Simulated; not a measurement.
# Au (Fm-3m): ballistic conductance, part 2 of 2

Aim: how many channels does Au (Fm-3m) offer at the Fermi level, and how does that depend on direction?

unnamed code; plane-wave DFT, PBE, fully relativistic PAW files, spin-orbit coupling; ballistic transport by layer matching (Landauer), zero bias.

So far, lead conductance per cell (G₀): step 3 (current along the normal of (100)) 0.952.

### Step 5. Current along the normal of (111)

The cell is set up so that its first two vectors span the (111) plane. A perfect crystal passes every channel, so the count of right-moving states at the Fermi level is the result.

System of this step: Au. The structure is cubic, space group Fm-3m (No. 225). The conventional cell has a = 4.070 Å, b = 4.070 Å, c = 4.070 Å, α = 90.00°, β = 90.00°, γ = 90.00°. Nearest to Au lie 12 Au at 2.88 Å. built on the (1 1 1) plane.

The input, input.yaml:

```yaml
crystal:
  lattice:
    - [2.8779245994, 0.0, 0.0]
    - [-1.4389622997, 2.4923558133, 0.0]
    - [0.0, 0.0, 7.0494467868]
  atoms:
    - { symbol: Au, position: [0.0, 0.0, 0.0] }
    - { symbol: Au, position: [0.3333333333, 0.6666666667, 0.3333333333] }
    - { symbol: Au, position: [0.6666666667, 0.3333333333, 0.6666666667] }
hamiltonian:
  xc: pbe
  pseudopotentials: { kind: paw_fr }
scf:
  occupations: { method: methfessel_paxton, width: 0.1 }
magnetization:
  noncollinear: true
  spin_orbit: true
kpoints:
  mp_grid: { grid: [16, 16, 6] }
output:
  transmission:
    leads: [[0, 0]]
    kmesh: [30, 30]
    e_range: [-0.27, 0.27]
    de: 0.036
```

Run with:

```
dft run input.yaml --threads 2 --pin off --max-ram 4096MiB --backend cpu --events-out ev --progress --plain --runs-dir out
```

Wall time 2.3 min (2 threads of AMD EPYC 9R45, shared host); peak memory 0.99 GiB.

This step gave:

```
free energy                                : -39560.3404 eV
energy at zero smearing                    : -39560.3405 eV
Fermi energy                               : 21.04 eV
cell area                                  : 7.173 Å²
ballistic conductance of the lead          : 8.54e14 S/m²
estimated errors of the lead's conductance : 0, 4, 0.3 % (band edges, k-mesh, distance from neutral)
lead conductance per cell                  : 0.7910 G₀
```

Both spins together. The open channels, zone mean, lead by energy, zero at the Fermi level:

| energy (eV) | open channels, zone mean, lead |
| --- | --- |
| -0.270 | 1.51 |
| -0.234 | 1.57 |
| -0.198 | 1.57 |
| -0.162 | 1.59 |
| -0.126 | 1.57 |
| -0.090 | 1.59 |
| -0.054 | 1.59 |
| -0.018 | 1.59 |
| 0.018 | 1.57 |
| 0.054 | 1.57 |
| 0.090 | 1.57 |
| 0.126 | 1.58 |
| 0.162 | 1.61 |
| 0.198 | 1.61 |
| 0.234 | 1.58 |
| 0.270 | 1.67 |

Open channels over k1 and k2. At -0.0180 eV from the Fermi level (the log's summary may quote the solved energy on the other side of it), spin spinor.

Values, 12 rows by 16 columns, each cell a mean:
```
2.00 2.00 2.00 2.00 2.00 2.00 2.00 2.00 2.00 2.00 0.27 0.00 0.00 0.00 0.05 1.23
2.00 2.00 2.00 2.00 2.00 2.00 2.00 2.00 2.00 2.00 1.39 0.16 0.00 0.00 0.00 0.00
2.00 2.00 2.00 2.00 2.00 2.00 2.00 2.00 2.00 2.00 2.00 1.79 0.53 0.00 0.00 0.00
2.00 2.00 2.00 2.00 2.00 2.00 2.00 2.00 2.00 2.00 2.00 2.00 1.92 0.96 0.00 0.00
2.00 2.00 2.00 2.00 2.00 2.00 1.97 1.60 1.79 2.00 2.00 2.00 2.00 2.00 1.52 1.20
2.00 2.00 2.00 2.00 2.00 2.00 1.87 0.00 0.19 1.47 2.00 2.00 2.00 2.00 2.00 2.00
2.00 2.00 2.00 2.00 2.00 2.00 2.00 1.57 0.40 1.04 2.00 2.00 2.00 2.00 2.00 2.00
1.25 0.40 1.36 2.00 2.00 2.00 2.00 2.00 2.00 2.00 2.00 2.00 2.00 2.00 2.00 2.00
1.07 0.00 0.00 0.85 1.89 2.00 2.00 2.00 2.00 2.00 2.00 2.00 2.00 2.00 2.00 2.00
1.07 0.00 0.00 0.00 0.45 1.73 2.00 2.00 2.00 2.00 2.00 2.00 2.00 2.00 2.00 2.00
1.25 0.03 0.00 0.00 0.00 0.11 1.52 2.00 2.00 2.00 2.00 2.00 2.00 2.00 2.00 2.00
2.00 1.31 0.80 0.80 0.80 0.80 1.52 2.00 2.00 2.00 2.00 2.00 2.00 2.00 2.00 2.00
```
Columns: k1 (b1) from -0.5 to 0.467; rows upwards: k2 (b2) from -0.5 to 0.467.

Spin spinor, k parallel (0, 0); listed up to 1.5 Å⁻¹. Table of Im kz of the slowest decaying states by energy, zero at the Fermi level:

| energy (eV) | decay 1 (Å⁻¹) | decay 2 (Å⁻¹) | decay 3 (Å⁻¹) | decay 4 (Å⁻¹) |
| --- | --- | --- | --- | --- |
| -0.270 | 0.147 | 0.535 | 0.587 | 0.849 |
| -0.234 | 0.149 | 0.540 | 0.591 | 0.851 |
| -0.198 | 0.150 | 0.545 | 0.594 | 0.853 |
| -0.162 | 0.152 | 0.55 | 0.598 | 0.855 |
| -0.126 | 0.153 | 0.555 | 0.601 | 0.857 |
| -0.090 | 0.155 | 0.559 | 0.605 | 0.858 |
| -0.054 | 0.156 | 0.564 | 0.608 | 0.860 |
| -0.018 | 0.157 | 0.568 | 0.611 | 0.862 |
| 0.018 | 0.158 | 0.573 | 0.614 | 0.863 |
| 0.054 | 0.160 | 0.577 | 0.618 | 0.865 |
| 0.090 | 0.161 | 0.581 | 0.621 | 0.866 |
| 0.126 | 0.162 | 0.585 | 0.624 | 0.868 |
| 0.162 | 0.162 | 0.589 | 0.627 | 0.869 |
| 0.198 | 0.163 | 0.593 | 0.630 | 0.870 |
| 0.234 | 0.164 | 0.597 | 0.633 | 0.872 |
| 0.270 | 0.165 | 0.601 | 0.635 | 0.873 |

Slowest decay crystal 0 over k1 and k2. At -0.0180 eV from the Fermi level (the log's summary may quote the solved energy on the other side of it), spin spinor.

Ten even steps from '_' (0.000) to '@' (0.711), each cell a mean:
```
______________________________________::--==**%%**++==::____
______________________________________::==**%%%%@@%%##++==..
________________________________________--**%%@@@@@@@@##++--
__________________________________________--##%%@@@@@@@@%%++
____________________________________________::%%%%@@@@@@%%##
______________________________________________..++##%%%%##++
__________________________________________________::++++++==
____________________________________________________..----::
____________________________________________________________
__________________________......____________________________
__________________________..::::....________________________
____________________________........________________________
____________________________________________________________
__..::..____________________________________________________
__--++++==..________________________________________________
__++######**--______________________________________________
__##%%%%@@%%%%##____________________________________________
__++%%@@@@@@@@%%**..________________________________________
__--**%%@@@@@@@@%%++::______________________________________
__..==**##%%@@@@%%**==::____________________________________
____..--==**##%%**++==::____________________________________
__________....::....________________________________________
```
Columns: k1 (b1) from -0.5 to 0.467; rows upwards: k2 (b2) from -0.5 to 0.467.

The ballistic conductance of the lead is 8.5e14 S/m², 7.3 % under the 9.2e14 S/m² of the last finished run, no more than the error estimates, leads' steps apart, of 5.3 and 4 % together.

### Step 6. Current along the normal of (110), with changed settings

The run is repeated with changed settings as a check of sensitivity.

This step: plane-wave DFT, PBE, fully relativistic PAW files, spin-orbit coupling; ballistic transport by layer matching (Landauer), zero bias; changed: scf.lower_state_search = "standard", basis.ecutwfc = "400 eV", hamiltonian.dispersion = "d3bjatm".

System of this step: Au. The structure is cubic, space group Fm-3m (No. 225). The conventional cell has a = 4.070 Å, b = 4.070 Å, c = 4.070 Å, α = 90.00°, β = 90.00°, γ = 90.00°. Nearest to Au lie 12 Au at 2.88 Å. built on the (1 1 0) plane.

The input, input.yaml:

```yaml
crystal:
  lattice:
    - [2.8779245994, 0.0, 0.0]
    - [0.0, 4.07, 0.0]
    - [0.0, 0.0, 2.8779245994]
  atoms:
    - { symbol: Au, position: [0.0, 0.0, 0.0] }
    - { symbol: Au, position: [0.5, 0.5, 0.5] }
hamiltonian:
  xc: pbe
  pseudopotentials: { kind: paw_fr }
  dispersion: d3bjatm
scf:
  occupations: { method: methfessel_paxton, width: 0.1 }
  lower_state_search: standard
magnetization:
  noncollinear: true
  spin_orbit: true
kpoints:
  mp_grid: { grid: [14, 10, 14] }
output:
  transmission:
    leads: [[0, 0]]
    kmesh: [26, 18]
    e_range: [-0.27, 0.27]
    de: 0.036
basis:
  ecutwfc: "400 eV"
```

It took 2.8 min on 2 threads; peak memory 0.72 GiB; 5.6 min of CPU time.

This step gave:

```yaml
free_energy: -26374.7317 eV
energy_at_zero_smearing: -26374.7316 eV
fermi_energy: 21.08 eV
cell_area: 11.71 Å²
ballistic_conductance_of_the_lead: 9.22e14 S/m²
estimated_errors_of_the_lead_s_conductance: 0, 5.3, 0.3 % (band edges, k-mesh, distance from neutral)
lead_conductance_per_cell: 1.393 G₀
```

Both spins together. The open channels, zone mean, lead by energy, zero at the Fermi level:

| energy (eV) | open channels, zone mean, lead |
| --- | --- |
| -0.270 | 2.74 |
| -0.234 | 2.74 |
| -0.198 | 2.74 |
| -0.162 | 2.76 |
| -0.126 | 2.75 |
| -0.090 | 2.75 |
| -0.054 | 2.76 |
| -0.018 | 2.76 |
| 0.018 | 2.78 |
| 0.054 | 2.85 |
| 0.090 | 2.83 |
| 0.126 | 2.83 |
| 0.162 | 2.82 |
| 0.198 | 2.80 |
| 0.234 | 2.82 |
| 0.270 | 2.82 |

Open channels over k1 and k2. At -0.0180 eV from the Fermi level (the log's summary may quote the solved energy on the other side of it), spin spinor.

Ten even steps from '0' (0.00) to '9' (4.00):
```
99999999999000009999999999
99559999999999999999999559
95555559999999999999555555
95555555999999999995555555
95555555559999999555555555
95555555555999995555555555
95555555555559555555555555
95555555555555555555555555
95555555555555555555555555
95555555555555555555555555
95555555555559555555555555
95555555555999995555555555
95555555559999999555555555
95555555999999999995555555
95555559999999999999555555
99559999999999999999999559
99999999999000009999999999
99999999999000009999999999
```
Columns: k1 (b1) from -0.5 to 0.462; rows upwards: k2 (b2) from -0.5 to 0.444.

Spin spinor, k parallel (0, 0); listed up to 1.5 Å⁻¹. The Im kz of the slowest decaying states by energy, zero at the Fermi level:

| energy (eV) | decay 1 (Å⁻¹) | decay 2 (Å⁻¹) | decay 3 (Å⁻¹) | decay 4 (Å⁻¹) |
| --- | --- | --- | --- | --- |
| -0.270 | 0.142 | 0.506 | 0.550 | 0.808 |
| -0.234 | 0.141 | 0.510 | 0.551 | 0.810 |
| -0.198 | 0.140 | 0.513 | 0.551 | 0.812 |
| -0.162 | 0.139 | 0.517 | 0.551 | 0.814 |
| -0.126 | 0.138 | 0.521 | 0.552 | 0.816 |
| -0.090 | 0.136 | 0.524 | 0.552 | 0.818 |
| -0.054 | 0.134 | 0.527 | 0.552 | 0.820 |
| -0.018 | 0.132 | 0.531 | 0.553 | 0.822 |
| 0.018 | 0.130 | 0.534 | 0.553 | 0.824 |
| 0.054 | 0.128 | 0.537 | 0.553 | 0.826 |
| 0.090 | 0.125 | 0.540 | 0.554 | 0.828 |
| 0.126 | 0.122 | 0.543 | 0.554 | 0.830 |
| 0.162 | 0.119 | 0.545 | 0.554 | 0.831 |
| 0.198 | 0.116 | 0.548 | 0.554 | 0.833 |
| 0.234 | 0.112 | 0.551 | 0.554 | 0.835 |
| 0.270 | 0.108 | 0.553 | 0.555 | 0.836 |

Slowest decay crystal 0 over k1 and k2. At -0.0180 eV from the Fermi level (the log's summary may quote the solved energy on the other side of it), spin spinor.

Ten even steps from '_' (0.000) to '@' (0.229):
```
______________________--######--____________________
____________________________________________________
____________________________________________________
____________________________________________________
____________________________________________________
____________________________________________________
____________________________________________________
____________________________________________________
____________________________________________________
____________________________________________________
____________________________________________________
____________________________________________________
____________________________________________________
____________________________________________________
____________________________________________________
____________________________________________________
______________________--######--____________________
______________________**@@@@@@**____________________
```
Columns: k1 (b1) from -0.5 to 0.462; rows upwards: k2 (b2) from -0.5 to 0.444.

The ballistic conductance of the lead is unchanged within 0.05 %.

### Step 7. Current along the normal of (110), with changed settings (run 2)

A repeat with a deliberate mistake in the input, to see how the program answers it.

This step: plane-wave DFT, PBE, fully relativistic PAW files, spin-orbit coupling; ballistic transport by layer matching (Landauer), zero bias; changed: output.transmission.e_range = [1, -1], scf.max_iter = 80.

input.yaml, the sections that differ from step 6:

```yaml
hamiltonian:
  xc: pbe
  pseudopotentials: { kind: paw_fr }
scf:
  occupations: { method: methfessel_paxton, width: 0.1 }
  max_iter: 80
output:
  transmission: { leads: [[0, 0]], kmesh: [26, 18], e_range: [1, -1], de: 0.036 }
# crystal, magnetization, kpoints: as in step 6
# basis: removed
```

Run time: 0.06 s. Hardware: 2 threads; peak memory 0.1 GiB.

The program refused the input before any cycle.

The program's message: “Error: invalid value for `output.transmission.e_range`: [1, -1] eV must be finite with min < max”

The change that led to it: output.transmission.e_range = [1, -1].

### Step 8. What came out

```
Sharvin conductance along the normal of (100) : 8.9e14 S/m²
Sharvin conductance along the normal of (110) : 9.2e14 S/m²
Sharvin conductance along the normal of (111) : 8.5e14 S/m²
```

Au (Fm-3m) conducts ballistically at 0.85 to 0.92×10¹⁵ S/m², near copper's free-electron value, G0 k_F²/4π = 1.14×10¹⁵ S/m² for k_F = 1.36 Å⁻¹. The mean over these directions is 0.89×10¹⁵ S/m²; for a spherical Fermi surface 3/(4 G/A) would give ρλ = 8.4×10⁻¹⁶ Ω m², and narrow wires want a small ρλ. The best direction conducts 7.9 % more than the worst; with an error estimate of up to 5.3 % on each value, that isn't resolved. A ballistic conductance counts channels; it says nothing of how often electrons scatter.

[Logs are printed without paths, hosts, clocks, repeated set-up lines and the standing remarks that a program may print on its own settings, such as how far it seeks lower states.]

[Hosts, paths, dates, database ids (printed as entryN), source tags and the programs' standing remarks are cut or masked in the printed files.]
